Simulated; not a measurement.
## WO2: parallel and opposed starts

Does WO2 prefer parallel or opposed moments?

Method: LDA with U = 0.9 eV on W d; plane-wave spin-polarised DFT, collinear, default PAW files, self-consistent single point.

### 1. Starting point

It takes space group P2_1/c (No. 14, monoclinic). Conventional cell: a = 3.213 Å, b = 4.837 Å, c = 5.760 Å, α = 90.00°, β = 123.48°, γ = 90.00°. W has 6 O at 2.04 to 2.13 Å nearest. O has 3 W at 2.04 to 2.13 Å nearest. Farther neighbours and most contacts between anions are not listed.

As a file:

```cif
data_structure
_symmetry_space_group_name_H-M 'P2_1/c'
_symmetry_Int_Tables_number 14
_cell_length_a 3.2126
_cell_length_b 4.8370
_cell_length_c 5.7603
_cell_angle_alpha 90.000
_cell_angle_beta 123.482
_cell_angle_gamma 90.000
_cell_volume 74.66
loop_
_atom_site_label
_atom_site_type_symbol
_atom_site_symmetry_multiplicity
_atom_site_Wyckoff_symbol
_atom_site_fract_x
_atom_site_fract_y
_atom_site_fract_z
_atom_site_occupancy
W1 W 2 c 0.00000 0.50000 0.00000 1
O1 O 4 e 0.70766 0.69774 0.20405 1
```

### 2. Order 1, typed as ferro ++

The first start has every moment pointing the same way.

Input file input.yaml:

```yaml
crystal:
  lattice:
    - [3.2125574343, 0.0, 0.0]
    - [0.0, 4.837014, 0.0]
    - [-3.1778773065, 0.0, 4.8044465663]
  atoms:
    - { symbol: W, position: [0.0, 0.5, 0.0], spin: 1.0 }
    - { symbol: W, position: [0.0, 0.0, 0.5], spin: 1.0 }
    - { symbol: O, position: [0.707661, 0.697736, 0.2040495] }
    - { symbol: O, position: [0.292339, 0.197736, 0.2959505] }
    - { symbol: O, position: [0.292339, 0.302264, 0.7959505] }
    - { symbol: O, position: [0.707661, 0.802264, 0.7040495] }
magnetization:
  spin_polarized: true
kpoints:
  mp_grid: { grid: [12, 6, 6] }
hamiltonian:
  xc: lda
  hubbard:
    sites: [{ species: W, l: d, u_eff: 0.9 }]
    projectors: ortho-atomic
scf:
  occupations: { method: fermi_dirac, width: 0.1 }
checkpoint:
  write: ground.run
  compress: false
  write_wavefunctions: false
  write_every: 100000
```

Started as:

```console
$ dft run input.yaml --threads 4 --pin off --max-ram 8192MiB --backend cpu --events-out ev --progress --plain --runs-dir out
```

Numbers of over 12 decimals in the logs are rounded to 6 here.

Output:

```text
Engine: dft, aarch64-unknown-linux-gnu
Pseudopotentials: kind: paw
Pseudopotential: W, paw, valence charge 14, recommended cutoff 420 eV (normal), W.paw
Pseudopotential: O, paw, valence charge 6, recommended cutoff 420 eV (normal), O.paw
Functional definition: SPW92
  exchange = slater_x
  correlation = pw_c
Crystal: 6 atoms, lattice volume = 74.657 Å³
Basis set: ecut = 420 eV, 1459 PW (Γ)
Bands: 33, of which v1, the nominal top of the filled ones, is band 26 counted from 1 (25 counted from 0)
Symmetry: 4 space group operations
Space group: P21/c (ITA 14), of the structure as read, at distance tolerance 4.2e-5 Å
Magnetic group: BNS 14.75 (UNI 82), of the structure as read, at distance tolerance 4.2e-5 Å
k-points: 152 of 432
Non-local potential: W, projectors of the file, l = 0: 3, l = 1: 2, l = 2: 2, l = 3: 1
Non-local potential: O, projectors of the file, l = 0: 2, l = 1: 2, l = 2: 1
PAW form: soft (Blöchl's): semilocal exchange-correlation on the pseudo side does not see the compensation charge
PAW frozen core: W, regenerated for the run's functional, and the local potential with it (the file was generated under x = pbe(κ = 0.804, μ = 0.219515), c = pbe(β = 0.066725))
PAW frozen core: O, regenerated for the run's functional, and the local potential with it (the file was generated under x = pbe(κ = 0.804, μ = 0.219515), c = pbe(β = 0.066725))
PAW one-centre angular grid: W, 590 points (default); XC on 64 Gauss nodes
PAW one-centre angular grid: O, 110 points (default); XC on 64 Gauss nodes
Initial density: superposition of atomic densities (chi_scale 0.1, normalization cell, long waves kept (reshape's long-wave potential 0.00 eV rms))
Starting moments: Σ|m| = 2 μB on 2 of 6 sites
Initial wavefunctions: pseudopotential atomic-orbital guess
Functional: x = slater, c = lda
SCF iter   1: F=—  HF=-22480.056245 eV  |F-HF|=—  |Δ(HF+E_count)|=         —  Δρ=5.64e-2 (↑5.64e-2 ↓4.92e-2)  dr2=8.21e0  dr2_m=2.77e-1  M=1.441 μB ∫|m|=1.462 μB  β_m=0.30  ethr=3.10e-3  ⟨swp⟩=5.5  Hψ=41486  notcnv=0
preconditioner: auto → Kerker (q_TF=auto, 2.569 Å⁻¹)  [metal: Δε(μ)=0.002 eV  Ē_g=11.623 eV  σ=0.100 eV  W_gap=0.01  n_scr=18 (ndim 8)  ℏωp=25.8 eV  f_vac=0.000  D(μ)=5.13/eV (n_scr^D=62)]
spin=Collinear: Kerker preconditioning applied to the charge; magnetization (m = ρ↑ − ρ↓) channel mixes plain (no charge-response kernel on spin).
SCF iter   2: F=—  HF=-22478.585888 eV  |F-HF|=—  |Δ(HF+E_count)|=    1.47e0  Δρ=2.97e-2 (↑2.97e-2 ↓2.60e-2)  dr2=1.76e0  dr2_m=1.37e-1  M=1.422 μB ∫|m|=1.445 μB  β_m=0.30  ethr=3.10e-3  ⟨swp⟩=2.0  Hψ=18140  notcnv=0
SCF iter   3: F=—  HF=-22478.262175 eV  |F-HF|=—  |Δ(HF+E_count)|=   3.24e-1  Δρ=1.79e-2 (↑1.73e-2 ↓1.79e-2)  dr2=2.23e-1  dr2_m=6.94e-2  M=1.396 μB ∫|m|=1.421 μB  β_m=0.30  ethr=3.10e-3  ⟨swp⟩=2.2  Hψ=15332  notcnv=0
SCF iter   4: F=—  HF=-22478.236988 eV  |F-HF|=—  |Δ(HF+E_count)|=   2.52e-2  Δρ=8.06e-3 (↑7.62e-3 ↓8.06e-3)  dr2=3.63e-2  dr2_m=3.44e-2  M=1.421 μB ∫|m|=1.439 μB  β_m=0.30  ethr=4.28e-4  ⟨swp⟩=2.0  Hψ=16349  notcnv=0
SCF iter   5: F=—  HF=-22478.244667 eV  |F-HF|=—  |Δ(HF+E_count)|=   7.68e-3  Δρ=5.91e-3 (↑4.78e-3 ↓5.91e-3)  dr2=9.70e-3  dr2_m=1.80e-2  M=1.420 μB ∫|m|=1.436 μB  β_m=0.30  ethr=6.97e-5  ⟨swp⟩=2.2  Hψ=14752  notcnv=0
SCF iter   6: F=—  HF=-22478.249882 eV  |F-HF|=—  |Δ(HF+E_count)|=   5.21e-3  Δρ=4.29e-3 (↑4.29e-3 ↓3.45e-3)  dr2=2.31e-3  dr2_m=9.83e-3  M=1.417 μB ∫|m|=1.431 μB  β_m=0.30  ethr=1.86e-5  ⟨swp⟩=2.1  Hψ=17738  notcnv=0
Mixer restart at iter 6: flushing history
spin-set hold released at iteration 6 (site moments contracting): the magnetisation degrees of freedom join the quasi-Newton model from the next iteration; the mixer history was flushed
SCF iter   7: F=—  HF=-22478.252996 eV  |F-HF|=—  |Δ(HF+E_count)|=   3.11e-3  Δρ=3.05e-3 (↑3.05e-3 ↓2.53e-3)  dr2=5.31e-4  dr2_m=5.22e-3  M=1.421 μB ∫|m|=1.434 μB  β_m=0.65  ethr=4.45e-6  ⟨swp⟩=1.5  Hψ=13261  notcnv=0
SCF iter   8: F=—  HF=-22478.257760 eV  |F-HF|=—  |Δ(HF+E_count)|=   4.76e-3  Δρ=1.02e-3 (↑1.02e-3 ↓5.23e-4)  dr2=6.36e-4  dr2_m=2.52e-4  M=1.442 μB ∫|m|=1.451 μB  β_m=0.66  ethr=1.02e-6  ⟨swp⟩=2.1  Hψ=18649  notcnv=0
SCF iter   9: F=—  HF=-22478.257986 eV  |F-HF|=—  |Δ(HF+E_count)|=   2.26e-4  Δρ=6.26e-4 (↑6.26e-4 ↓2.60e-4)  dr2=9.77e-5  dr2_m=1.24e-4  M=1.450 μB ∫|m|=1.460 μB  β_m=0.83  ethr=1.02e-6  ⟨swp⟩=2.1  Hψ=15146  notcnv=0
[...]
SCF 1 converged in 15 iterations: F = -22478.258385 eV  dr2 = 9.61e-10
  greatest PAW one-centre occupation: 1.000 electrons in one spin orbital (limit 2), on the W atom at site 1 (counted from 0), in its partial waves of l = 0
Initial density: read from a saved state, or passed on in memory by an earlier SCF of this step, an earlier step, the calling program or the single point that the run made first
Starting moments: Σ|m| = 2 μB on 2 of 6 sites; this step starts from the density that it was given
Initial wavefunctions: those read from a saved state, or passed on in memory by an earlier step or the calling program
iter 1 solved again at ethr=1.85e-12 eV; its pass at ethr=1.92e-6 eV (dr2=9.60e-10 eV) is discarded
SCF iter   1: F=—  HF=-22478.258385 eV  |F-HF|=—  |Δ(HF+E_count)|=         —  Δρ=1.19e-6 (↑1.06e-6 ↓1.19e-6)  dr2=9.60e-10  dr2_m=5.74e-10  M=1.572 μB ∫|m|=1.583 μB  ethr=1.85e-12  ⟨swp⟩=1.0  Hψ=53853  notcnv=0
preconditioner: auto → Kerker (q_TF=auto, 2.569 Å⁻¹)  [metal: Δε(μ)=0.003 eV  Ē_g=10.553 eV  σ=0.100 eV  W_gap=0.01  n_scr=18 (ndim 8)  ℏωp=25.8 eV  f_vac=0.025  D(μ)=4.76/eV (n_scr^D=46)]
spin=Collinear: Kerker preconditioning applied to the charge; magnetization (m = ρ↑ − ρ↓) channel mixes plain (no charge-response kernel on spin).
SCF iter   2: F=—  HF=-22478.273968 eV  |F-HF|=—  |Δ(HF+E_count)|=   1.56e-2  Δρ=8.77e-3 (↑8.77e-3 ↓7.01e-3)  dr2=1.24e-1  dr2_m=9.46e-3  M=3.524 μB ∫|m|=3.563 μB  ethr=1.92e-6  ⟨swp⟩=1.0  Hψ=60122  notcnv=0
SCF iter   3: F=—  HF=-22478.248110 eV  |F-HF|=—  |Δ(HF+E_count)|=   2.59e-2  Δρ=1.71e-3 (↑1.70e-3 ↓1.71e-3)  dr2=1.92e-3  dr2_m=1.33e-3  M=3.503 μB ∫|m|=3.533 μB  ethr=1.92e-6  ⟨swp⟩=1.0  Hψ=35038  notcnv=0
SCF iter   4: F=—  HF=-22478.250905 eV  |F-HF|=—  |Δ(HF+E_count)|=   2.80e-3  Δρ=2.10e-4 (↑2.10e-4 ↓1.33e-4)  dr2=3.33e-5  dr2_m=9.49e-6  M=3.242 μB ∫|m|=3.264 μB  ethr=1.92e-6  ⟨swp⟩=1.0  Hψ=28531  notcnv=0
an SCF towards Hund's moment on open shells that bore less, with the run's symmetry operations kept, reached no lower state that the run goes on to. This is no proof of a minimum
iter 1 solved again at ethr=1.85e-12 eV; its pass at ethr=1.92e-6 eV (dr2=9.60e-10 eV) is discarded
SCF iter   1: F=—  HF=-22478.258385 eV  |F-HF|=—  |Δ(HF+E_count)|=         —  Δρ=1.19e-6 (↑1.06e-6 ↓1.19e-6)  dr2=9.60e-10  dr2_m=5.74e-10  M=1.572 μB ∫|m|=1.583 μB  ethr=1.85e-12  ⟨swp⟩=1.0  Hψ=53853  notcnv=0
spin=Collinear: Kerker preconditioning applied to the charge; magnetization (m = ρ↑ − ρ↓) channel mixes plain (no charge-response kernel on spin).
SCF iter   2: F=—  HF=-22478.252529 eV  |F-HF|=—  |Δ(HF+E_count)|=   5.86e-3  Δρ=1.00e-2 (↑6.64e-3 ↓1.00e-2)  dr2=1.06e-1  dr2_m=1.99e-2  M=3.781 μB ∫|m|=3.883 μB  ethr=1.92e-6  ⟨swp⟩=1.0  Hψ=59541  notcnv=0
SCF iter   3: F=—  HF=-22478.244619 eV  |F-HF|=—  |Δ(HF+E_count)|=   7.91e-3  Δρ=3.63e-3 (↑3.63e-3 ↓2.71e-3)  dr2=1.20e-2  dr2_m=3.10e-3  M=3.727 μB ∫|m|=3.778 μB  ethr=2.76e-6  ⟨swp⟩=1.0  Hψ=35606  notcnv=0
SCF iter   4: F=—  HF=-22478.250034 eV  |F-HF|=—  |Δ(HF+E_count)|=   5.42e-3  Δρ=9.50e-4 (↑9.50e-4 ↓5.05e-4)  dr2=6.12e-4  dr2_m=2.13e-4  M=3.426 μB ∫|m|=3.458 μB  ethr=1.92e-6  ⟨swp⟩=1.0  Hψ=29877  notcnv=0
an SCF towards Hund's moment on open shells that bore less, with the run's symmetry operations kept, reached no lower state that the run goes on to. This is no proof of a minimum
SCF converged after 15 iterations
Magnetization: 1.5723 μB (26.7861 up, 25.2139 down)
Absolute magnetization: 1.5832 μB (∫|ρ↑−ρ↓|, with the PAW one-centre terms)
Spin contamination: 0.0133 ħ² per cell (⟨S²⟩ above its minimum at these occupations)
Per-site moments (μB) at R_I (Å): [(0.396155, 0.841272), (0.396155, 0.841272), (0.010444, 0.841272), (0.010444, 0.841272), (0.010444, 0.841272), (0.010444, 0.841272)]
Free energy (F): -22478.258385 eV
Harris-Foulkes:  -22478.258385 eV  (|F-HF|=8.19e-10)
Internal energy: -22478.100747 eV  (E = F + TS)
E sigma→0 (E₀):  -22478.179566 eV
Entropy (-TS):   -0.157638 eV (-26.273 meV/atom)
Fermi energy:    12.298084 eV
--- Per-component energies (eV) ---
  E_band       = -442.805032
  E_kinetic    = 1578.957920
  E_local      = -3259.984949  (includes V_loc(G=0)·N_el)
  E_nonlocal   = 210.993888
  E_hartree    = 1135.239987
  E_xc         = -810.396633
  E_vxc        = -838.271048  (∫ρ·V_xc dr)
  E_hubbard    = 2.041973  (on-site DFT+U / exact-exchange correction)
  E_vhub       = 0.368156  (the Hubbard potential's part of the band-sum identity)
  E_paw        = -17205.887053  (= ΣΔE_a)
  E_vpaw       = -405.358805  (= ΣTr[D̂ρ^β])
  E_aug_tail   = 0.009967  (compensation charges beyond the density's cutoff)
  E_ewald      = -4130.029840
  E_core_change = 0.953992  (= ΣΔE_core)
  E_smearing   = -0.157638  (= −TS)
  E_closure    = 0.000000  (closes the sum)
  Σ components = -22478.258385   (vs F -22478.258385, Δ=0.00e0)
Occupation matrices written to <dir>
```

It took 1.8 min on 4 threads of Arm Neoverse V1, shared host; peak memory 2.3 GiB.

In the SCF lines HF is the Harris–Foulkes energy and dr2 the Hartree energy of the density residual, in eV; the loop may stop once dr2 is under the threshold and the program's other checks hold. Hψ counts applications of the Hamiltonian.

Site moment by atom:

| atom | site moment (μB) |
| --- | --- |
| W1 | 0.396 |
| W2 | 0.396 |
| O3 | 0.010 |
| O4 | 0.010 |
| O5 | 0.010 |
| O6 | 0.010 |

The run ends ferromagnetic, with moments up to 0.396 μB.

### 3. Run 2 (antiferro q=(1/2,0,0) +−+−)

Wavevectors q are in fractions of the reciprocal vectors of the first cell as typed.

Now an order with opposed moments, at the same cutoff and smearing.

To compare like with like, the orbital state of the lowest run so far is carried over.

The cell is doubled to 12 atoms to hold this order.

Input file input.yaml:

```yaml
crystal:
  lattice:
    - [6.4251148686, 0.0, 0.0]
    - [0.0, 4.837014, 0.0]
    - [-3.1778773065, 0.0, 4.8044465663]
  atoms:
    - { symbol: W, position: [0.0, 0.5, 0.0], spin: 1.0 }
    - { symbol: W, position: [0.5, 0.5, 0.0], spin: -1.0 }
    - { symbol: W, position: [0.0, 0.0, 0.5], spin: 1.0 }
    - { symbol: W, position: [0.5, 0.0, 0.5], spin: -1.0 }
    - { symbol: O, position: [0.3538305, 0.697736, 0.2040495] }
    - { symbol: O, position: [0.8538305, 0.697736, 0.2040495] }
    - { symbol: O, position: [0.1461695, 0.197736, 0.2959505] }
    - { symbol: O, position: [0.6461695, 0.197736, 0.2959505] }
    - { symbol: O, position: [0.1461695, 0.302264, 0.7959505] }
    - { symbol: O, position: [0.6461695, 0.302264, 0.7959505] }
    - { symbol: O, position: [0.3538305, 0.802264, 0.7040495] }
    - { symbol: O, position: [0.8538305, 0.802264, 0.7040495] }
magnetization:
  spin_polarized: true
kpoints:
  mp_grid: { grid: [6, 6, 6] }
hamiltonian:
  xc: lda
  hubbard:
    occupation_matrices:
      a0_more:
        matrix:
          - [0.4952, -0.0095, -0.0621, -0.0034, -0.0071]
          - [-0.0095, 0.4943, 0.0021, -0.0014, 0.1617]
          - [-0.0621, 0.0021, 0.453, 0.1134, -0.0008]
          - [-0.0034, -0.0014, 0.1134, 0.4954, -0.0074]
          - [-0.0071, 0.1617, -0.0008, -0.0074, 0.5025]
      a0_less:
        matrix:
          - [0.3703, -0.0004, -0.0234, 0.0031, 0.0018]
          - [-0.0004, 0.2936, 0.0, 0.0013, -0.0123]
          - [-0.0234, 0.0, 0.3722, 0.0378, 0.0003]
          - [0.0031, 0.0013, 0.0378, 0.3586, -0.0021]
          - [0.0018, -0.0123, 0.0003, -0.0021, 0.2936]
      a1_more:
        matrix:
          - [0.4952, -0.0095, 0.0621, -0.0034, 0.0071]
          - [-0.0095, 0.4943, -0.0021, -0.0014, -0.1617]
          - [0.0621, -0.0021, 0.453, -0.1134, -0.0008]
          - [-0.0034, -0.0014, -0.1134, 0.4954, 0.0074]
          - [0.0071, -0.1617, -0.0008, 0.0074, 0.5025]
      a1_less:
        matrix:
          - [0.3703, -0.0004, 0.0234, 0.0031, -0.0018]
          - [-0.0004, 0.2936, 0.0, 0.0013, 0.0123]
          - [0.0234, 0.0, 0.3722, -0.0378, 0.0003]
          - [0.0031, 0.0013, -0.0378, 0.3586, 0.0021]
          - [-0.0018, 0.0123, 0.0003, 0.0021, 0.2936]
    sites:
      - { site: 0, l: d, u_eff: 0.9, starting_ns: [{ spin: up, occupation_matrix: a0_more }, { spin: down, occupation_matrix: a0_less }] }
      - { site: 1, l: d, u_eff: 0.9, starting_ns: [{ spin: up, occupation_matrix: a0_less }, { spin: down, occupation_matrix: a0_more }] }
      - { site: 2, l: d, u_eff: 0.9, starting_ns: [{ spin: up, occupation_matrix: a1_more }, { spin: down, occupation_matrix: a1_less }] }
      - { site: 3, l: d, u_eff: 0.9, starting_ns: [{ spin: up, occupation_matrix: a1_less }, { spin: down, occupation_matrix: a1_more }] }
    projectors: ortho-atomic
scf:
  occupations: { method: fermi_dirac, width: 0.1 }
  lower_state_search: "off"
checkpoint:
  write: ground.run
  compress: false
  write_wavefunctions: false
  write_every: 100000
```

Output:

```text
[...]
Crystal: 12 atoms, lattice volume = 149.314 Å³
Basis set: ecut = 420 eV, 2907 PW (Γ)
Bands: 66, of which v1, the nominal top of the filled ones, is band 52 counted from 1 (51 counted from 0)
Symmetry: 4 space group operations
[...]
k-points: 80 of 216
[...]
Starting moments: Σ|m| = 4 μB on 4 of 12 sites
Starting magnetic order: antiferromagnet; a translation exchanges its spin sublattices: spin-degenerate at every k-point
[...]
the translation (0.5, 0, 0) carries every atom to within crystal.symmetry.tolerance of an atom of its element with the starting moment reversed, but both spin channels are solved: the dense FFT box has an odd point count along it
SCF iter   1: F=—  HF=-44960.422094 eV  |F-HF|=—  |Δ(HF+E_count)|=         —  Δρ=5.32e-2 (↑5.32e-2 ↓5.32e-2)  dr2=1.67e1  dr2_m=5.14e-1  M=0.000 μB ∫|m|=3.715 μB  β_m=0.30  ethr=3.10e-3  ⟨swp⟩=5.1  Hψ=40231  notcnv=0  defer=82
[...]
SCF iter  16: F=-44956.899457 eV  HF=-44956.899457 eV  |F-HF|=1.28e-9  |Δ(HF+E_count)|=   2.13e-9  Δρ=6.86e-7 (↑5.01e-7 ↓6.86e-7)  dr2=2.97e-9  dr2_m=1.62e-10  M=0.000 μB ∫|m|=5.658 μB  ethr=3.69e-11  ⟨swp⟩=1.0  Hψ=22018  notcnv=0
SCF 1 converged in 16 iterations: F = -44956.899457 eV  dr2 = 2.97e-9
[...]
SCF converged after 16 iterations
an eigenvalue changed by more than its tolerance at an iteration that met the thresholds in force, so the SCF went on 1 time: the last check found none over its tolerance
Magnetization: 0.0000 μB (52.0000 up, 52.0000 down)
Absolute magnetization: 5.6747 μB (∫|ρ↑−ρ↓|, with the PAW one-centre terms)
[...]
Per-site moments (μB) at R_I (Å): [(0.703348, 0.841272), (-0.703345, 0.841272), (0.703348, 0.841272), (-0.703345, 0.841272), (0.00342977, 0.841272), (-0.00342911, 0.841272), (-0.00342911, 0.841272), (0.00342977, 0.841272), (-0.00342911, 0.841272), (0.00342977, 0.841272), (0.00342977, 0.841272), (-0.00342911, 0.841272)]
Free energy (F): -44956.899457 eV
[...]
Internal energy: -44956.733397 eV  (E = F + TS)
E sigma→0 (E₀):  -44956.816427 eV
Entropy (-TS):   -0.166060 eV (-13.838 meV/atom)
Fermi energy:    12.220146 eV
[...]
--- Specified on-site occupations, and those of the state reported ---
  electrons in the specified blocks: 16.5148 specified, 16.4268 found
  site 0 (l=d) ↑: largest change of an orbital's occupation 0.2792; electrons 2.4404 specified, 2.7287 found; spectral distance 0.2284
[...]
site 1 (l=d) ↓: largest change of an orbital's occupation 0.2792; electrons 2.4404 specified, 2.7287 found; spectral distance 0.2284
[...]
Occupation matrices written to <dir>
```

Run time: 64 s. Hardware: 4 threads; peak memory 1.5 GiB; 4.1 min of CPU time.

Site moment by atom:

| atom | site moment (μB) |
| --- | --- |
| W1 | 0.703 |
| W2 | -0.703 |
| W3 | 0.703 |
| W4 | -0.703 |
| O5 | 0.003 |
| O6 | -0.003 |
| O7 | -0.003 |
| O8 | 0.003 |
| O9 | -0.003 |
| O10 | 0.003 |
| O11 | 0.003 |
| O12 | -0.003 |

The run ends antiferromagnetic, with moments up to 0.703 μB, 31.9 meV an atom below the first run in free energy.

(Continued in part 2 of 2.)

[Logs and program files are shortened in this print: banners, set-up blocks, solver, clock and traceback lines can be left out without a mark of their own.]

[Logs are printed without paths, hosts, clocks, repeated set-up lines and the standing remarks that a program may print on its own settings, such as how far it seeks lower states.]

[Hosts, paths, dates, database ids (printed as entryN), source tags and the programs' standing remarks are cut or masked in the printed files.]

[Where a cell is said to come from a database of computed structures, the database is the Materials Project.]
